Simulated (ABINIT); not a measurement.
# Quasiparticle gap of HCl (Imm2) in ABINIT, part 2 of 3

How does a plane-wave GW calculation on HCl (Imm2) run from the first input to the gap?

ABINIT 10.8.3; LDA and many-body steps on it, plane waves. Known limits of the many-body steps: not at the basis limit; coarse k mesh.

So far. Step 2 (Ground state): The gap is direct, at Γ.

**3. Bands along the symmetry lines**

Level of this step: DFT, LDA, plane waves, norm-conserving pseudopotentials (ABINIT).

Levels along a band path, at the cheap level, show where the edges lie and whether the meshes to come will hold them.

File run.abi:

```
acell 3*1.0 Angstrom
rprim 
  -2.125369000000 2.874181000000 2.171904000000
  2.125369000000 -2.874181000000 2.171904000000
  2.125369000000 2.874181000000 -2.171904000000
ntypat 2
znucl 1 17
natom 2
typat 1 2
xred 
  0.686524000000 0.686524000000 0.000000000000
  0.981476000000 0.981476000000 0.000000000000
pp_dirpath "pseudos"
pseudos "H.upf, Cl.upf"
ecut 31
iscf -2
irdden 1
kptopt 0
nkpt 92
kpt 
  0.00000000 0.00000000 0.00000000
  0.06250000 -0.06250000 0.06250000
  0.12500000 -0.12500000 0.12500000
  0.18750000 -0.18750000 0.18750000
  0.25000000 -0.25000000 0.25000000
  0.31250000 -0.31250000 0.31250000
  0.37500000 -0.37500000 0.37500000
  0.43750000 -0.43750000 0.43750000
  0.50000000 -0.50000000 0.50000000
  0.48583797 -0.48583797 0.51416203
  0.47167594 -0.47167594 0.52832406
  0.45751391 -0.45751391 0.54248609
  0.44335188 -0.44335188 0.55664812
  0.42918985 -0.42918985 0.57081015
  0.41502782 -0.41502782 0.58497218
  0.40086579 -0.40086579 0.59913421
  0.38670376 -0.38670376 0.61329624
  -0.38670376 0.38670376 0.38670376
  -0.33836579 0.33836579 0.33836579
  -0.29002782 0.29002782 0.29002782
  -0.24168985 0.24168985 0.24168985
  -0.19335188 0.19335188 0.19335188
  -0.14501391 0.14501391 0.14501391
  -0.09667594 0.09667594 0.09667594
  -0.04833797 0.04833797 0.04833797
  0.00000000 0.00000000 0.00000000
  0.04909445 0.04909445 -0.04909445
  0.09818889 0.09818889 -0.09818889
  0.14728334 0.14728334 -0.14728334
  0.19637778 0.19637778 -0.19637778
  0.24547222 0.24547222 -0.24547222
  0.29456667 0.29456667 -0.29456667
  0.34366112 0.34366112 -0.34366112
  0.39275556 0.39275556 -0.39275556
  0.60724444 -0.39275556 0.39275556
  0.59383889 -0.40616112 0.40616112
  0.58043333 -0.41956667 0.41956667
  0.56702778 -0.43297222 0.43297222
  0.55362222 -0.44637778 0.44637778
  0.54021666 -0.45978334 0.45978334
  0.52681111 -0.47318889 0.47318889
  0.51340555 -0.48659444 0.48659444
  0.50000000 -0.50000000 0.50000000
  0.00000000 0.00000000 0.00000000
  0.00000000 0.06250000 0.00000000
  0.00000000 0.12500000 0.00000000
  0.00000000 0.18750000 0.00000000
  0.00000000 0.25000000 0.00000000
  0.00000000 0.31250000 0.00000000
  0.00000000 0.37500000 0.00000000
  0.00000000 0.43750000 0.00000000
  0.00000000 0.50000000 0.00000000
  0.03125000 0.46875000 0.03125000
  0.06250000 0.43750000 0.06250000
  0.09375000 0.40625000 0.09375000
  0.12500000 0.37500000 0.12500000
  0.15625000 0.34375000 0.15625000
  0.18750000 0.31250000 0.18750000
  0.21875000 0.28125000 0.21875000
  0.25000000 0.25000000 0.25000000
  0.28125000 0.21875000 0.21875000
  0.31250000 0.18750000 0.18750000
  0.34375000 0.15625000 0.15625000
  0.37500000 0.12500000 0.12500000
  0.40625000 0.09375000 0.09375000
  0.43750000 0.06250000 0.06250000
  0.46875000 0.03125000 0.03125000
  0.50000000 0.00000000 0.00000000
  0.43750000 0.00000000 0.00000000
  0.37500000 0.00000000 0.00000000
  0.31250000 0.00000000 0.00000000
  0.25000000 0.00000000 0.00000000
  0.18750000 0.00000000 0.00000000
  0.12500000 0.00000000 0.00000000
  0.06250000 0.00000000 0.00000000
  0.00000000 0.00000000 0.00000000
  0.00000000 0.00000000 0.06250000
  0.00000000 0.00000000 0.12500000
  0.00000000 0.00000000 0.18750000
  0.00000000 0.00000000 0.25000000
  0.00000000 0.00000000 0.31250000
  0.00000000 0.00000000 0.37500000
  0.00000000 0.00000000 0.43750000
  0.00000000 0.00000000 0.50000000
  0.03125000 0.03125000 0.46875000
  0.06250000 0.06250000 0.43750000
  0.09375000 0.09375000 0.40625000
  0.12500000 0.12500000 0.37500000
  0.15625000 0.15625000 0.34375000
  0.18750000 0.18750000 0.31250000
  0.21875000 0.21875000 0.28125000
  0.25000000 0.25000000 0.25000000
istwfk *1
nband 11
nbdbuf 2
tolwfr 1e-08
nstep 40
prtwf 0
prtvol 0
indata_prefix "in"
outdata_prefix "out"
tmpdata_prefix "tmp"
```

Run with:

```
$ OMP_NUM_THREADS=1 mpirun -n 8 abinit run.abi > log
```

Numbers of over 12 decimals in the logs are rounded to 6 here.

The log of the run:

```text
.Version 10.8.3 of ABINIT. v10.8.2 released Aug 2026.

 Symmetries : space group Im m 2 (# 44); Bravais oI (body-center ortho.)
[... echo of the input left out ...]
== DATASET  1 ==================================================================
-   mpi_nproc: 8, omp_nthreads: 1 (-1 if OMP is not activated)

--- !DatasetInfo
iteration_state: {dtset: 1, }
dimensions: {natom: 2, nkpt: 92, mband: 11, nsppol: 1, nspinor: 1, nspden: 1, mpw: 2974, }
cutoff_energies: {ecut:  31.0, pawecutdg:  -1.0, }
electrons: {nelect:   8.00000000E+00, charge:   0.00000000E+00, occopt:   1.00000000E+00, tsmear:   1.00000000E-02, }

 Real(R)+Recip(G) space primitive vectors, cartesian coordinates (Bohr,Bohr^-1):
 R(1)= -4.0163653  5.4314149  4.1043037  G(1)=  0.0000000  0.0920570  0.1218233
 R(2)=  4.0163653 -5.4314149  4.1043037  G(2)=  0.1244907  0.0000000  0.1218233
 R(3)=  4.0163653  5.4314149 -4.1043037  G(3)=  0.1244907  0.0920570  0.0000000
 Unit cell volume ucvol=  3.5813410E+02 bohr^3
 Angles (23,13,12)=  1.18921441E+02  9.31896065E+01  1.17435492E+02 degrees

 getcut: wavevector=  0.0000  0.0000  0.0000  ngfft=  40  40  40
         ecut(hartree)=     31.000   => boxcut(ratio)=   2.01947

--- Pseudopotential description ------------------------------------------------
- H Generated using ONCVPSP code by D. R. Hamann
-  1.00000   1.00000  180309                  znucl, zion, pspdat
12 -1012 1 -1 1180                            pspcod,pspxc,lmax,lloc,mmax
     nproj     2     1     0
  pspatm : epsatm=    0.35439867
         --- l  ekb(1:nproj) -->
             0   -1.665338   -0.519510
             1   -0.275071
 pspatm: atomic psp has been read  and splines computed

- Cl Generated using ONCVPSP code by D. R. Hamann
- 17.00000   7.00000  180309                  znucl, zion, pspdat
12 -1012 2 -1 1016                            pspcod,pspxc,lmax,lloc,mmax
     nproj     2     2     2
  pspatm : epsatm=    8.88507506
         --- l  ekb(1:nproj) -->
             0    8.195043    0.715728
             1    3.854313    1.104197
[...]
pspatm: atomic psp has been read  and splines computed

--------------------------------------------------------------------------------

================================================================================
 prteigrs : about to open file out_EIG
 Non-SCF case, kpt    1 (  0.00000  0.00000  0.00000), residuals and eigenvalues=
  8.05E-09  2.20E-09  6.65E-09  2.01E-09  7.85E-09  1.99E-09  4.32E-09  5.83E-09
[...]
-6.5387E-01 -2.8836E-01 -1.5162E-01 -1.5128E-01  2.5265E-02  1.6353E-01
  2.7094E-01  3.0389E-01  3.3355E-01  3.7256E-01  4.0178E-01
 Non-SCF case, kpt    2 (  0.06250 -0.06250  0.06250), residuals and eigenvalues=
  2.19E-09  4.78E-09  4.32E-09  3.79E-09  3.51E-09  2.80E-09  6.41E-09  1.70E-09
[...]
-6.5361E-01 -2.8874E-01 -1.5377E-01 -1.5188E-01  2.8670E-02  1.6206E-01
[...]
5.97E-09  1.78E-09  1.63E-09  8.56E-09  7.33E-09  8.63E-09  9.05E-09  6.57E-09
[...]
-6.5288E-01 -2.8983E-01 -1.5939E-01 -1.5359E-01  3.7237E-02  1.5913E-01
  2.7752E-01  3.0730E-01  3.4130E-01  3.4148E-01  4.2212E-01
[...]
Non-SCF case, kpt   91 (  0.21875  0.21875  0.28125), residuals and eigenvalues=
[...]
-6.4694E-01 -3.1179E-01 -1.7746E-01 -1.6621E-01  1.6445E-01  1.7670E-01
  2.1848E-01  2.3809E-01  3.0505E-01  4.0751E-01  4.2815E-01
 Non-SCF case, kpt   92 (  0.25000  0.25000  0.25000), residuals and eigenvalues=
[...]
-6.4685E-01 -3.1251E-01 -1.7602E-01 -1.6751E-01  1.7389E-01  1.7539E-01
  2.1740E-01  2.3412E-01  3.0072E-01  4.0330E-01  4.2998E-01

--- !ResultsGS
iteration_state: {dtset: 1, }
comment   : Summary of ground state results
lattice_vectors:
- [ -4.0163653,   5.4314149,   4.1043037, ]
- [  4.0163653,  -5.4314149,   4.1043037, ]
- [  4.0163653,   5.4314149,  -4.1043037, ]
lattice_lengths: [   7.90422,    7.90422,    7.90422, ]
lattice_angles: [118.921,  93.190, 117.435, ] # degrees, (23, 13, 12)
lattice_volume:   3.5813410E+02
convergence: {deltae:  0.000E+00, res2:  0.000E+00, residm:  9.957E-09, diffor:  0.000E+00, }
etotal    :  -1.69982387E+01
entropy   :   0.00000000E+00
fermie    :  -1.51276788E-01
cartesian_stress_tensor: null
pressure_GPa: null
xred      :
- [  6.8652E-01,   6.8652E-01,   4.2883E-18,  H]
- [  9.8148E-01,   9.8148E-01,   3.5982E-17, Cl]
cartesian_forces: null
force_length_stats: {min: null, max: null, mean: null, }

 Integrated electronic density in atomic spheres:
 ------------------------------------------------
 Atom  Sphere_radius  Integrated_density
[...]
================================================================================

 ----iterations are completed or convergence reached----

 Mean square residual over all n,k,spin=   52.618E-10; max=  99.570E-10
 reduced coordinates (array xred) for    2 atoms
[...]
cartesian coordinates (angstrom) at end:
    1      0.000000    -0.000000     2.982128
    2      0.000000     0.000000     4.263343
 length scales=  1.889726125908  1.889726125908  1.889726125908 bohr
              =  1.000000000000  1.000000000000  1.000000000000 angstroms
 prteigrs : about to open file out_EIG
 Eigenvalues (hartree) for nkpt=  92  k points:
 kpt#   1, nband= 11, wtk=  1.00000, kpt=  0.0000  0.0000  0.0000 (reduced coord)
[...]
kpt#   2, nband= 11, wtk=  1.00000, kpt=  0.0625 -0.0625  0.0625 (reduced coord)
[...]
kpt#   3, nband= 11, wtk=  1.00000, kpt=  0.1250 -0.1250  0.1250 (reduced coord)
[...]
kpt#  91, nband= 11, wtk=  1.00000, kpt=  0.2188  0.2188  0.2813 (reduced coord)
  -0.64694   -0.31179   -0.17746   -0.16621    0.16445    0.17670    0.21848    0.23809
   0.30505    0.40751    0.42815
 kpt#  92, nband= 11, wtk=  1.00000, kpt=  0.2500  0.2500  0.2500 (reduced coord)
  -0.64685   -0.31251   -0.17602   -0.16751    0.17389    0.17539    0.21740    0.23412
   0.30072    0.40330    0.42998

== END DATASET(S) ==============================================================
================================================================================

 -outvars: echo values of variables after computation  --------
            nband          11
             nkpt          92
          spgroup          44
 [... the other variables as echoed above ...]

 Calculation completed.
```

Run time: 12 s. Hardware: 8 MPI ranks of Arm Neoverse N1, shared host; peak memory 0.51 GiB.

Numbers from this step:

```yaml
gap: 4.804 eV
k_of_the_valence_top: 0, 0, 0
k_of_the_conduction_bottom: 0, 0, 0
least_direct_gap: 4.804 eV
```

The gap is 4.804 eV, as in the run before at this level.

The electronic bands at the labelled points (eV, zero at the top of the highest filled band; v1 is the highest filled band, c1 the lowest empty one):

```tsv
point	v4	v3	v2	v1	c1	c2	c3	c4
Γ	-13.68	-3.73	-0.01	0.00	4.80	8.57	11.49	12.39
halfway	-13.58	-3.87	-0.62	-0.21	5.55	8.56	11.87	12.25
X	-13.49	-4.00	-1.01	-0.41	5.40	8.96	11.48	14.20
halfway	-13.49	-3.98	-0.98	-0.47	5.44	9.11	11.37	13.54
F0	-13.50	-3.95	-0.88	-0.61	5.57	9.39	11.11	12.81
jump to Σ0	-13.50	-3.95	-0.88	-0.61	5.57	9.39	11.11	12.81
halfway	-13.59	-3.79	-0.66	-0.30	5.70	8.87	10.81	12.00
Γ	-13.68	-3.73	-0.01	0.00	4.80	8.57	11.49	12.39
halfway	-13.56	-4.34	-0.30	-0.09	7.12	9.31	10.24	11.53
Λ0	-13.49	-4.20	-0.89	-0.35	6.25	9.27	10.94	12.17
jump to G0	-13.49	-4.20	-0.89	-0.35	6.25	9.27	10.94	12.17
halfway	-13.49	-4.06	-0.98	-0.39	5.62	9.04	11.32	13.46
X	-13.49	-4.00	-1.01	-0.41	5.40	8.96	11.48	14.20
jump to Γ	-13.68	-3.73	-0.01	0.00	4.80	8.57	11.49	12.39
halfway	-13.58	-4.08	-0.36	-0.20	6.38	8.86	10.20	11.39
R	-13.49	-4.40	-0.63	-0.38	7.96	8.99	9.35	11.09
halfway	-13.49	-4.39	-0.65	-0.41	8.35	8.90	9.65	10.86
W	-13.49	-4.39	-0.67	-0.44	8.85	8.89	10.03	10.49
halfway	-13.50	-4.43	-0.44	-0.42	8.71	8.91	9.58	10.76
S	-13.52	-4.47	-0.44	-0.15	8.08	8.72	10.24	11.18
halfway	-13.60	-4.11	-0.26	-0.07	6.19	8.61	10.97	11.84
Γ	-13.68	-3.73	-0.01	0.00	4.80	8.57	11.49	12.39
halfway	-13.61	-3.78	-0.62	-0.05	5.44	8.83	11.39	11.57
T	-13.55	-3.83	-1.12	-0.10	5.66	10.08	10.31	11.11
halfway	-13.52	-4.12	-0.96	-0.21	6.85	9.41	10.46	10.59
W	-13.49	-4.39	-0.67	-0.44	8.85	8.89	10.03	10.49
```

The electronic bands as a text plot (rows in eV, shown from -8.0 to 10.8 only; labels by their first letter):

```
   10.4 |          ++      +++++    ++     ++++++++        ++++++
    9.6 |        +++        ++++      ++++++ ++            + ++
    8.8 |+  +++++   ++++++++    +++++++++++++++++++++++++++    ++
    8.1 | ++                 ++         +++    +++
    7.3 |                   +  +      ++          +            +
    6.5 |                  +         +             +          +
    5.7 |  ++++++++++++         +++ +               +    +++++
    4.9 |++            ++++        +                 ++++
    4.1 |
    3.4 |
    2.6 |
    1.8 |
    1.0 |
    0.2 |***           *******     **            *************
   -0.6 | **************   ******** *****************   ***   ***
   -1.3 |      **                **                        ****
   -2.1 |
   -2.9 |
   -3.7 |******************      ****               **********
   -4.5 |                  ******    ***************          ***
   -5.3 |
   -6.0 |
   -6.8 |
   -7.6 |
         Γ     XF|Σ      Γ     Λ|X|Γ    R   W   S     Γ     T   W
```

**4. Empty states on the mesh, 4×4×4 mesh, 48 bands**

The sums over transitions need many empty states on a uniform mesh; this step solves for them.

File run.abi:

```
acell 3*1.0 Angstrom
rprim 
  -2.125369000000 2.874181000000 2.171904000000
  2.125369000000 -2.874181000000 2.171904000000
  2.125369000000 2.874181000000 -2.171904000000
ntypat 2
znucl 1 17
natom 2
typat 1 2
xred 
  0.686524000000 0.686524000000 0.000000000000
  0.981476000000 0.981476000000 0.000000000000
pp_dirpath "pseudos"
pseudos "H.upf, Cl.upf"
ecut 31
ngkpt 4 4 4
nshiftk 1
shiftk 0 0 0
kptopt 1
chksymbreak 0
iscf -2
irdden 1
istwfk *1
nband 48
nbdbuf 4
tolwfr 1e-09
nstep 60
prtvol 0
indata_prefix "in"
outdata_prefix "out"
tmpdata_prefix "tmp"
```

The log of the run:

```text
.Version 10.8.3 of ABINIT. v10.8.2 released Aug 2026.

 Symmetries : space group Im m 2 (# 44); Bravais oI (body-center ortho.)
[... echo of the input left out ...]
== DATASET  1 ==================================================================
-   mpi_nproc: 8, omp_nthreads: 1 (-1 if OMP is not activated)

--- !DatasetInfo
iteration_state: {dtset: 1, }
dimensions: {natom: 2, nkpt: 18, mband: 48, nsppol: 1, nspinor: 1, nspden: 1, mpw: 2970, }
cutoff_energies: {ecut:  31.0, pawecutdg:  -1.0, }
electrons: {nelect:   8.00000000E+00, charge:   0.00000000E+00, occopt:   1.00000000E+00, tsmear:   1.00000000E-02, }

 Real(R)+Recip(G) space primitive vectors, cartesian coordinates (Bohr,Bohr^-1):
 R(1)= -4.0163653  5.4314149  4.1043037  G(1)=  0.0000000  0.0920570  0.1218233
 R(2)=  4.0163653 -5.4314149  4.1043037  G(2)=  0.1244907  0.0000000  0.1218233
 R(3)=  4.0163653  5.4314149 -4.1043037  G(3)=  0.1244907  0.0920570  0.0000000
 Unit cell volume ucvol=  3.5813410E+02 bohr^3
 Angles (23,13,12)=  1.18921441E+02  9.31896065E+01  1.17435492E+02 degrees

 getcut: wavevector=  0.0000  0.0000  0.0000  ngfft=  40  40  40
         ecut(hartree)=     31.000   => boxcut(ratio)=   2.01947

--- Pseudopotential description ------------------------------------------------
- H Generated using ONCVPSP code by D. R. Hamann
-  1.00000   1.00000  180309                  znucl, zion, pspdat
12 -1012 1 -1 1180                            pspcod,pspxc,lmax,lloc,mmax
     nproj     2     1     0
  pspatm : epsatm=    0.35439867
         --- l  ekb(1:nproj) -->
             0   -1.665338   -0.519510
             1   -0.275071
 pspatm: atomic psp has been read  and splines computed

- Cl Generated using ONCVPSP code by D. R. Hamann
- 17.00000   7.00000  180309                  znucl, zion, pspdat
12 -1012 2 -1 1016                            pspcod,pspxc,lmax,lloc,mmax
     nproj     2     2     2
  pspatm : epsatm=    8.88507506
         --- l  ekb(1:nproj) -->
             0    8.195043    0.715728
             1    3.854313    1.104197
[...]
pspatm: atomic psp has been read  and splines computed

--------------------------------------------------------------------------------

================================================================================
 prteigrs : about to open file out_EIG
 Non-SCF case, kpt    1 (  0.00000  0.00000  0.00000), residuals and eigenvalues=
  7.10E-10  3.69E-10  2.07E-10  2.43E-10  7.07E-11  1.34E-10  9.46E-11  6.21E-10
  1.67E-10  1.23E-10  2.82E-11  1.62E-10  2.57E-11  3.64E-11  2.23E-11  9.03E-11
  3.91E-10  3.66E-10  7.11E-11  6.79E-11  6.72E-11  8.65E-11  1.62E-10  3.50E-10
[...]
-6.5387E-01 -2.8836E-01 -1.5162E-01 -1.5128E-01  2.5265E-02  1.6353E-01
  2.7094E-01  3.0389E-01  3.3355E-01  3.7256E-01  4.0178E-01  4.6251E-01
  4.9097E-01  5.2691E-01  5.5266E-01  6.6213E-01  6.9442E-01  7.7211E-01
[...]
1.4381E+00  1.4544E+00  1.4866E+00  1.4996E+00  1.5146E+00  1.5210E+00
  1.5485E+00  1.5823E+00  1.5831E+00  1.5957E+00  1.5963E+00  1.5987E+00
 prteigrs : prtvol=0 or 1, do not print more k-points.

--- !ResultsGS
iteration_state: {dtset: 1, }
comment   : Summary of ground state results
lattice_vectors:
- [ -4.0163653,   5.4314149,   4.1043037, ]
- [  4.0163653,  -5.4314149,   4.1043037, ]
- [  4.0163653,   5.4314149,  -4.1043037, ]
lattice_lengths: [   7.90422,    7.90422,    7.90422, ]
lattice_angles: [118.921,  93.190, 117.435, ] # degrees, (23, 13, 12)
lattice_volume:   3.5813410E+02
convergence: {deltae:  0.000E+00, res2:  0.000E+00, residm:  9.955E-10, diffor:  0.000E+00, }
etotal    :  -1.69982387E+01
entropy   :   0.00000000E+00
fermie    :  -1.51276788E-01
cartesian_stress_tensor: null
pressure_GPa: null
xred      :
- [  6.8652E-01,   6.8652E-01,   4.2883E-18,  H]
- [  9.8148E-01,   9.8148E-01,   3.5982E-17, Cl]
cartesian_forces: null
force_length_stats: {min: null, max: null, mean: null, }

 Integrated electronic density in atomic spheres:
 ------------------------------------------------
 Atom  Sphere_radius  Integrated_density
[...]
================================================================================

 ----iterations are completed or convergence reached----

 Mean square residual over all n,k,spin=   32.375E-11; max=  99.547E-11
 reduced coordinates (array xred) for    2 atoms
       0.686524000000      0.686524000000      0.000000000000
       0.981476000000      0.981476000000      0.000000000000

 cartesian coordinates (angstrom) at end:
    1      0.000000    -0.000000     2.982128
    2      0.000000     0.000000     4.263343
 length scales=  1.889726125908  1.889726125908  1.889726125908 bohr
              =  1.000000000000  1.000000000000  1.000000000000 angstroms
 prteigrs : about to open file out_EIG
 Eigenvalues (hartree) for nkpt=  18  k points:
 kpt#   1, nband= 48, wtk=  0.01563, kpt=  0.0000  0.0000  0.0000 (reduced coord)
[...]
1.31597    1.36088    1.39282    1.41766    1.43807    1.45440    1.48658    1.49959
   1.51462    1.52099    1.54846    1.58228    1.58312    1.59567    1.59635    1.59869
 prteigrs : prtvol=0 or 1, do not print more k-points.

== END DATASET(S) ==============================================================
================================================================================

 -outvars: echo values of variables after computation  --------
            nband          48
             nkpt          18
          spgroup          44
 [... the other variables as echoed above ...]

 Calculation completed.
```

Run time: 20 s. Hardware: 8 MPI ranks; peak memory 0.5 GiB; 2.6 min of CPU time.

Numbers from this step:

```
gap                                                           : 4.804 eV
k of the valence top                                          : 0, 0, 0
k of the conduction bottom                                    : 0, 0, 0
least direct gap                                              : 4.804 eV
k points computed                                             : 18
lowest point of the top converged band, above the valence top : 46.61 eV
```

On this mesh the gap is 4.804 eV.

[end of part 2 of 3]

[Paths, hosts, dates, memory and timing lines, banners, echoed tables and standing remarks are left out of the program output.]

[Logs are printed without paths, hosts, clocks, repeated set-up lines and the standing remarks that a program may print on its own settings, such as how far it seeks lower states.]

[Runs of the session that timed out or met a known fault of the program may be left out.]

[Hosts, paths, dates, database ids (printed as entryN), source tags and the programs' standing remarks are cut or masked in the printed files.]

[G0W0 gaps are taken among the corrected bands and points alone; a level outside them can change the order at an edge.]

[Where the unnamed code stands beside ABINIT at settings called matched, ABINIT's density can come from a denser mesh and the files from another edition; pairs whose starting gaps differed by over 0.03 eV were left out, so agreement reads better than it is.]
